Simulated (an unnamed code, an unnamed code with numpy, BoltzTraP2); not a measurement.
## RbO: band edges, effective masses and transport

Aim: where do the bands of RbO have their extrema, how heavy are electrons and holes, and what Seebeck coefficient follows?

Method: DFT LDA, scalar-relativistic, plane waves, PAW, in the unnamed code.

Most raw output is cut from this account.

The database entry behind the starting cell has ideal inner coordinates that were not refined, so it need not match the best structure at ambient conditions.

## (1) The starting structure

Symmetry: Immm, No. 71, orthorhombic system. The conventional cell has a = 4.201 Å, b = 5.983 Å, c = 7.075 Å, α = 90.00°, β = 90.00°, γ = 90.00°. Rb has 6 O at 2.85 to 2.86 Å nearest. O has 1 O at 1.50 Å and 6 Rb at 2.85 to 2.86 Å nearest. Farther neighbours and most contacts between anions are not listed.

## (2) A first look on a coarse mesh

A coarse mesh with broad smearing shows cheaply whether there is a gap and how far the cell is from rest. The later settings follow from it.

File input.yaml:

```yaml
crystal:
  lattice:
    - [-2.1005, 2.9915, 3.5375]
    - [2.1005, -2.9915, 3.5375]
    - [2.1005, 2.9915, -3.5375]
  atoms:
    - { symbol: Rb, position: [0.75, 0.75, 0.0] }
    - { symbol: Rb, position: [0.25, 0.25, 0.0] }
    - { symbol: O, position: [0.625, 0.0, 0.625] }
    - { symbol: O, position: [0.375, 0.0, 0.375] }
kpoints:
  mp_grid: { grid: [6, 6, 6] }
hamiltonian:
  xc: lda
scf:
  occupations: { method: gaussian, width: 0.1 }
output:
  forces: true
  stress: true
  eigenvalues: true
```

Launch:

```
> dft run input.yaml --threads 2 --pin off --max-ram 5120MiB --backend cpu --events-out ev --progress --plain --runs-dir out
```

It took 1.8 s on 2 threads of Arm Neoverse V2, shared host; peak memory 0.34 GiB; 3.4 s of CPU time.

This step gave:

```yaml
free_energy: -7451.2496 eV
pressure: -3.554 GPa
energy_per_atom: -1862.8124 eV
volume_per_atom: 22.23 Å³
vbm_k: 0, 0, 0
cbm_k: 0.1667, -0.1667, 0.1667
gap_on_the_ground_state_mesh: 1.569 eV
direct_gap_on_the_ground_state_mesh: 1.613 eV
```

Force by atom:

```
atom  x (eV/Å)  y (eV/Å)  z (eV/Å)   size
 Rb1     0.000     0.000    -0.281  0.281
 Rb2     0.000     0.000     0.281  0.281
  O3     0.000    -0.368     0.000  0.368
  O4     0.000     0.368     0.000  0.368
```

The cell starts stretched (-3.6 GPa), and the mesh shows a gap of 1.57 eV.

## (3) Relaxing the structure

Gaps and masses hang on the geometry, which is therefore relaxed at this level first.

input.yaml, the sections that differ from step 2:

```yaml
kpoints:
  mp_grid: { grid: [8, 8, 8] }
scf:
  occupations: { method: gaussian, width: 0.02 }
relax:
  adjacent_minimum: "off"
  f_tol: 0.005
  max_steps: 80
  cell: { stress_tol: 0.05 }
# crystal, hamiltonian, output: as in step 2
```

The job ended after 35 s (2 threads; peak memory 0.42 GiB; 69 s of CPU time).

Relaxation path:

```
step  energy less that of the first step (eV)  largest force component (eV/Å)  pressure (GPa)  volume (Å³)
   1                                   0.0000                          0.3676           -3.55        88.91
   2                                  -0.0201                          0.7316            2.97        77.88
   3                                  -0.1073                          0.2150           -1.06        82.96
   4                                  -0.1171                          0.1058            0.00        81.49
   5                                  -0.1186                          0.0124            0.01        81.15
   6                                  -0.1185                          0.0014            0.00        81.20
  7*                                  -0.1057                          0.0005           -0.26        81.20
   8                                  -0.1074                          0.0012            0.02        80.63
  9*                                  -0.1062                          0.0012            0.00        80.63
```

Relaxation steps marked * repeat the geometry before them on a plane-wave basis chosen anew for their cell, so energy and pressure can jump there. Relaxation step 2 was tried and not accepted.

Forces are held to the 8 operations that the run works with; a distortion that breaks them can't arise in this run.

```
conventional cell, symmetrised  before  after  change
                         a (Å)   4.201  4.064  -3.3 %
                         b (Å)   5.983  5.805  -3.0 %
                         c (Å)   7.075  6.835  -3.4 %
              volume (Å³/atom)   22.23  20.16  -9.3 %
```

The atoms that moved most (Å, as changes of fractional coordinates times the final cell):

```
atom     dx      dy      dz  length
 Rb2  0.000   0.000   0.028   0.028
 Rb1  0.000   0.000  -0.028   0.028
  O4  0.000  -0.010   0.000   0.010
  O3  0.000   0.010   0.000   0.010
```

The relaxed structure:

```xyz
4
Lattice="-2.0321 2.9026 3.4174 2.0321 -2.9026 3.4174 2.0321 2.9026 -3.4174" Properties=species:S:1:pos:R:3 pbc="T T T"
Rb    0.0000    0.0000    5.0983
Rb    0.0000    0.0000    1.7365
O     0.0000    3.6379    0.0000
O     0.0000    2.1674    0.0000
```

Numbers from this step:

```yaml
free_energy: -7451.3558 eV
pressure: 0.003298 GPa
energy_per_atom: -1862.8390 eV
volume_per_atom: 20.16 Å³
cbm_k: 0.125, -0.125, 0.125
gap_on_the_ground_state_mesh: 1.761 eV
direct_gap_on_the_ground_state_mesh: 1.894 eV
```

The relaxation ends with a largest force component of 0.0012 eV/Å and a pressure of 0.00 GPa.

## (4) Relaxing the structure

This relaxation starts from the cell in which the run before ended, with a plane-wave basis chosen for that cell.

input.yaml, the sections that differ from step 3:

```yaml
crystal:
  lattice:
    - [-2.0320747967, 2.9026335432, 3.4173953052]
    - [2.0320747967, -2.9026335432, 3.4173953052]
    - [2.0320747967, 2.9026335432, -3.4173953052]
  atoms:
    - { symbol: Rb, position: [0.7459342936, 0.7459342936, 0.0] }
    - { symbol: Rb, position: [0.2540657064, 0.2540657064, 0.0] }
    - { symbol: O, position: [0.6266477883, 0.0, 0.6266477883] }
    - { symbol: O, position: [0.3733522117, 0.0, 0.3733522117] }
# kpoints, hamiltonian, scf, output, relax: as in step 3
```

Run time: 8.2 s. Hardware: 2 threads; peak memory 0.41 GiB; 16 s of CPU time.

Little changed from the start: no atom moved by 0.005 Å and no cell edge by 0.1 %.

Numbers from this step:

| Property | Result |
| --- | --- |
| pressure | 0.003303 GPa |

## (5) Tighter thresholds

The runs that follow take small differences, which need a base closer to rest than an ordinary relaxation gives.

input.yaml, as its differences from that of step 4:

```diff
@@ -15,3 +15,3 @@
 scf:
-  occupations: { method: gaussian, width: 0.02 }
+  occupations: { method: fixed }
 output:
@@ -22,4 +22,4 @@
   adjacent_minimum: "off"
-  f_tol: 0.005
-  max_steps: 80
-  cell: { stress_tol: 0.05 }
+  f_tol: 0.001
+  max_steps: 60
+  cell: { stress_tol: 0.01 }
```

The job ended after 42 s (2 threads; peak memory 0.41 GiB).

Little changed from the start: no atom moved by 0.005 Å and no cell edge by 0.1 %.

This step gave:

```yaml
free_energy: -7451.3559 eV
pressure: 7.46e-4 GPa
direct_gap_on_the_ground_state_mesh: 1.896 eV
```

## (6) Band mesh and path

Transport needs the bands over the whole zone. They are solved at fixed density on 12×12×12 points, with empty bands.

File input.yaml:

```yaml
crystal:
  lattice:
    - [-2.0309312972, 2.9054242089, 3.4159227646]
    - [2.0309312972, -2.9054242089, 3.4159227646]
    - [2.0309312972, 2.9054242089, -3.4159227646]
  atoms:
    - { symbol: Rb, position: [0.746062808, 0.746062808, 0.0] }
    - { symbol: Rb, position: [0.253937192, 0.253937192, 0.0] }
    - { symbol: O, position: [0.6265324784, 0.0, 0.6265324784] }
    - { symbol: O, position: [0.3734675216, 0.0, 0.3734675216] }
kpoints:
  mp_grid: { grid: [8, 8, 8] }
  band_path:
    path:
      - [[0.0, 0.0, 0.0], [0.5, 0.5, -0.5], [0.33837194, 0.66162806, -0.33837194]]
      - [[-0.33837194, 0.33837194, 0.33837194], [0.0, 0.0, 0.0], [0.43086021, -0.43086021, 0.43086021]]
      - [[0.56913979, 0.43086021, -0.43086021], [0.5, 0.5, -0.5]]
      - [[0.0, 0.0, 0.0], [0.0, 0.5, 0.0], [0.25, 0.25, 0.25], [0.5, 0.0, 0.0], [0.0, 0.0, 0.0], [0.0, 0.0, 0.5], [0.25, 0.25, 0.25]]
    npoints: 8
hamiltonian:
  xc: lda
scf:
  occupations: { method: gaussian, width: 0.01 }
  n_extra_bands: 10
output:
  eigenvalues: true
  boltztrap: { nscf_kmesh: [12, 12, 12] }
checkpoint:
  read: start.run
  write: ck
  compress: false
  write_wavefunctions: false
  write_every: 100000
```

The job ended after 13 s (2 threads; peak memory 0.48 GiB; 26 s of CPU time).

Electronic bands along the path, in eV, zero at the Fermi level of the run; v1 is the highest filled band, c1 the lowest empty one:

```
     point     v4     v3     v2     v1    c1    c2    c3    c4
         Γ  -5.10  -5.07  -1.63  -0.88  1.01  2.22  3.28  4.71
   halfway  -5.22  -4.86  -1.45  -1.18  2.00  2.85  2.90  5.54
         X  -5.38  -4.68  -1.42  -1.25  1.64  3.16  3.77  4.16
   halfway  -5.19  -4.69  -1.44  -1.32  1.83  3.18  3.94  4.28
        F2  -4.86  -4.69  -1.48  -1.45  2.03  3.20  4.55  4.56
jump to Σ0  -4.86  -4.69  -1.48  -1.45  2.03  3.20  4.55  4.56
   halfway  -4.93  -4.71  -1.70  -1.16  2.17  2.86  4.12  5.22
         Γ  -5.10  -5.07  -1.63  -0.88  1.01  2.22  3.28  4.71
   halfway  -5.01  -4.94  -1.44  -1.26  1.06  3.18  4.51  4.90
        Y0  -5.32  -4.70  -1.44  -1.26  1.67  2.93  3.94  4.42
jump to U0  -5.32  -4.70  -1.44  -1.26  1.67  2.93  3.94  4.42
   halfway  -5.36  -4.68  -1.43  -1.25  1.65  3.09  3.81  4.24
         X  -5.38  -4.68  -1.42  -1.25  1.64  3.16  3.77  4.16
 jump to Γ  -5.10  -5.07  -1.63  -0.88  1.01  2.22  3.28  4.71
   halfway  -4.96  -4.85  -1.65  -1.11  1.94  2.76  3.98  5.14
         R  -4.74  -4.69  -1.67  -1.30  2.26  3.14  5.15  5.43
   halfway  -4.75  -4.68  -1.69  -1.46  2.57  3.03  4.46  4.69
         W  -4.76  -4.67  -1.68  -1.65  2.90  3.01  4.06  4.11
   halfway  -4.83  -4.83  -1.55  -1.52  2.05  3.58  4.36  4.81
         S  -5.07  -4.86  -1.40  -1.36  1.69  3.73  3.89  4.91
   halfway  -5.07  -4.98  -1.51  -1.12  1.21  3.07  3.79  4.57
         Γ  -5.10  -5.07  -1.63  -0.88  1.01  2.22  3.28  4.71
   halfway  -5.01  -4.79  -1.65  -1.22  1.66  3.15  4.23  4.57
         T  -4.87  -4.60  -1.69  -1.68  2.59  2.86  3.35  5.01
   halfway  -4.81  -4.64  -1.68  -1.67  2.74  2.93  3.57  4.68
         W  -4.76  -4.67  -1.68  -1.65  2.90  3.01  4.06  4.11
```

On this path the gap is indirect, 1.77 eV, with the valence top at Γ and the conduction bottom between Γ and Y0. The least direct gap is 1.87 eV.

## (7) Search between mesh points

An extremum need not lie on a mesh point. Small steps around each candidate give slope and curvature, and a Newton step moves towards the true extremum.

input.yaml, the sections that differ from step 6:

```yaml
kpoints:
  mp_grid: { grid: [8, 8, 8] }
output:
  eigenvalues: true
  eigenstates:
    kpoints:
      - [0.083333333, -0.083333333, 0.083333333]
      - [0.064215326, -0.064215326, 0.102451341]
      - [0.110683309, -0.110683309, 0.110683309]
      - [0.115488846, -0.05117782, 0.05117782]
      - [0.089154214, -0.089154214, 0.11619116]
      - [0.050475507, -0.050475507, 0.077512453]
      - [0.092552242, -0.047077479, 0.074114425]
      - [0.047077479, -0.092552242, 0.119589188]
      - [0.125410068, -0.079935306, 0.079935306]
      - [0.079935306, -0.125410068, 0.125410068]
      - [0.102451341, -0.102451341, 0.064215326]
      - [0.055983357, -0.055983357, 0.055983357]
      - [0.05117782, -0.115488846, 0.115488846]
      - [0.077512453, -0.077512453, 0.050475507]
      - [0.11619116, -0.11619116, 0.089154214]
      - [0.074114425, -0.119589188, 0.092552242]
      - [0.119589188, -0.074114425, 0.047077479]
      - [0.041256598, -0.086731361, 0.086731361]
      - [0.086731361, -0.041256598, 0.041256598]
# crystal, hamiltonian, scf, checkpoint: as in step 6
```

The job ended after 4.3 s (2 threads; peak memory 0.4 GiB; 8.4 s of CPU time).

## (8) Search between mesh points

input.yaml, the sections that differ from step 7:

```yaml
output:
  eigenvalues: true
  eigenstates:
    kpoints:
      - [0.124358298, -0.124358298, 0.124358298]
      - [0.117985628, -0.117985628, 0.130730967]
      - [0.133474956, -0.133474956, 0.133474956]
      - [0.135076802, -0.113639793, 0.113639793]
      - [0.126298591, -0.126298591, 0.135310906]
      - [0.113405689, -0.113405689, 0.122418004]
      - [0.127431267, -0.112273013, 0.121285328]
      - [0.112273013, -0.127431267, 0.136443582]
      - [0.138383876, -0.123225622, 0.123225622]
      - [0.123225622, -0.138383876, 0.138383876]
      - [0.130730967, -0.130730967, 0.117985628]
      - [0.115241639, -0.115241639, 0.115241639]
      - [0.113639793, -0.135076802, 0.135076802]
      - [0.122418004, -0.122418004, 0.113405689]
      - [0.135310906, -0.135310906, 0.126298591]
      - [0.121285328, -0.136443582, 0.127431267]
      - [0.136443582, -0.121285328, 0.112273013]
      - [0.110332719, -0.125490973, 0.125490973]
      - [0.125490973, -0.110332719, 0.110332719]
# crystal, kpoints, hamiltonian, scf, checkpoint: as in step 7
```

It took 4.3 s on 2 threads; peak memory 0.4 GiB.

## (9) Effective masses

Central differences along 13 directions give the curvature at each extremum. Two step lengths are used, which the caption names.

input.yaml, the sections that differ from step 8:

```yaml
output:
  eigenvalues: true
  eigenstates:
    kpoints:
      - [0.122677508, -0.122677508, 0.122677508]
      - [0.120091646, -0.120091646, 0.12526337]
      - [0.126376809, -0.126376809, 0.126376809]
      - [0.127026796, -0.11832822, 0.11832822]
      - [0.123464828, -0.123464828, 0.127121789]
      - [0.118233226, -0.118233226, 0.121890187]
      - [0.123924438, -0.117773616, 0.121430577]
      - [0.117773616, -0.123924438, 0.127581399]
      [... 204 more points cut here ...]
# crystal, kpoints, hamiltonian, scf, checkpoint: as in step 8
```

The job ended after 10 s (2 threads; peak memory 0.43 GiB; 20 s of CPU time).

This step gave:

```
gap                             : 1.761 eV
least direct gap at the extrema : 1.896 eV
```

Principal masses from central differences at 0.008 and 0.03 1/Å; none where several bands meet, where no mass tensor could be fitted or where the gap at the point is too small for a parabola. Band extrema:

```
      band       point      k1       k2      k3  valleys in the zone  degeneracy  E - E_VBM (eV)  direct gap there (eV)  m1 (m_e)  m2 (m_e)  m3 (m_e)  DOS mass of one valley (m_e)  conductivity mass (m_e)  non-parabolicity (1/eV)
conduction  Γ-Y_0 0.28  0.1227  -0.1227  0.1227                    2           1           1.761                  1.914     0.549     0.555     0.886                         0.646                    0.631                        -
conduction           X    -0.5     -0.5    -0.5                    1           1           2.525                   2.89      0.81      0.99      2.58                          1.27                     1.14                        -
   valence           Γ       0        0       0                    1           1               0                  1.896      1.57      1.97      3.03                          2.11                     2.04                        -
   valence           X    -0.5     -0.5    -0.5                    1           1         -0.3651                   2.89       3.7      3.88      12.4                          5.62                     4.93                        -
```

Cartesian directions of the cell. Directional masses, by row:

```
      band       point  branch from the edge  offset from the edge (eV)  m along 100 (m_e)  m along 010 (m_e)  m along 001 (m_e)  m along 110 (m_e)  m along 101 (m_e)  m along 011 (m_e)  m along 111 (m_e)
conduction  Γ-Y_0 0.28                     1                          0              0.547              0.893              0.552              0.677              0.556              0.682               0.63
conduction           X                     1                          0              0.991               2.59               0.81               1.43              0.892               1.23               1.14
   valence           Γ                     1                          0               3.05               1.58               1.98               2.08                2.4               1.76               2.01
   valence           X                     1                          0                3.8               13.8               3.93               5.97               3.71               5.12               5.11
```

The band alignment (eV, zero at the valence-band maximum):

```
                       energy (eV)
conduction Γ-Y_0 0.28         1.76
         conduction X         2.52
            valence Γ         0.00
            valence X        -0.36
```

The refined gap is 1.761 eV, within a few meV of the value on the ground-state mesh.

## (10) Boltzmann transport at constant relaxation time

The bands are interpolated by star functions and summed on a fine mesh. With rigid bands and one relaxation time τ, the Seebeck coefficient is free of τ and the conductivities scale with it.

This step: DFT LDA, scalar-relativistic, plane waves, PAW (unnamed code with numpy post-processing).

This step gave:

```yaml
hole_density_of_states_mass_at_300_k: 2.22 m_e, all valleys
electron_density_of_states_mass_at_300_k: 1.05 m_e, all valleys; rough where light
gap_used: 1.761 eV
```

(Continued in part 2 of 3.)

[Launcher and loader lines and one remark on files are left out of these logs.]

[Logs are printed without paths, hosts, clocks, repeated set-up lines and the standing remarks that a program may print on its own settings, such as how far it seeks lower states.]

[Hosts, paths, dates, database ids (printed as entryN), source tags and the programs' standing remarks are cut or masked in the printed files.]
